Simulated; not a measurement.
**CsSnBr3 (Pm-3m): how ε∞ follows the gap**

The empty bands of CsSnBr3 (Pm-3m) are shifted up rigidly by Δ, and ε∞ is computed for each shift.

The structure is cubic, space group Pm-3m (No. 221). Conventional cell: a = 5.839 Å, b = 5.839 Å, c = 5.839 Å, α = 90.00°, β = 90.00°, γ = 90.00°. Cs on site a is surrounded by 12 Br at 4.13 Å. Sn on site b is surrounded by 6 Br at 2.92 Å. Br on site c has 2 Sn at 2.92 Å as nearest neighbours.

Method: PBE, independent particles, k-mesh 4×4×4 with interpolation inside its cells, Gaussian parameter 0.1 eV.

Launch of the response step: `dft run input.yaml --threads 4 --pin off --max-ram 8192MiB --backend cpu --events-out ev --progress --plain --runs-dir out`. The series took 2.7 min in all, on 4 threads of Intel(R) Xeon(R) Processor @ 2.50GHz (Skylake/Cascade Lake), with other jobs on the host.

```
Δ (eV)     ε∞
  0.00  7.297
  0.40  6.415
  0.80      ?
  1.20  5.381
  1.60  5.031
  2.00  4.745
```

With one effective transition at E₀ and fixed dipole strength, ε∞ − 1 = A/(E₀ + Δ), so 1/(ε∞ − 1) is linear in Δ.

Working, on the rows shown:

| x = Δ (eV) | y = 1/(ε∞ − 1) |
| --- | --- |
| 0 | 0.158806 |
| 0.4 | 0.184672 |
| 1.2 | 0.228258 |
| 1.6 | 0.248077 |
| 2 | 0.267023 |

Means: x̄ = 1.04, ȳ = 0.21737. Σ(x − x̄)(y − ȳ) = 0.1484, Σ(x − x̄)² = 2.752. Slope = 0.1484 / 2.752 = 0.05394; intercept = ȳ − slope · x̄ = 0.16127. Turned back into ε∞, the line misses the rows shown by at most 0.096.

Question: What does the fit predict for the withheld row, and how well does it do?

Answer: At x = 0.8 the line gives y = 0.20442, that is 5.892. The run gave 5.823, so the interpolation is off by 0.069, 3 % of the range in the table.

Refitted with all rows, the slope is 0.05373 and the intercept 0.16197. These give E₀ = intercept/slope = 3.0 eV, far above the least direct gap of 0.50 eV: most of the screening comes from transitions well over the edge. Over the first step ε∞ falls by 30 % per eV. Excitons are left out and so are local fields; PBE gaps are as a rule too small. Spin-orbit coupling is left out.

[Logs are printed without paths, hosts, clocks, repeated set-up lines and the standing remarks that a program may print on its own settings, such as how far it seeks lower states.]
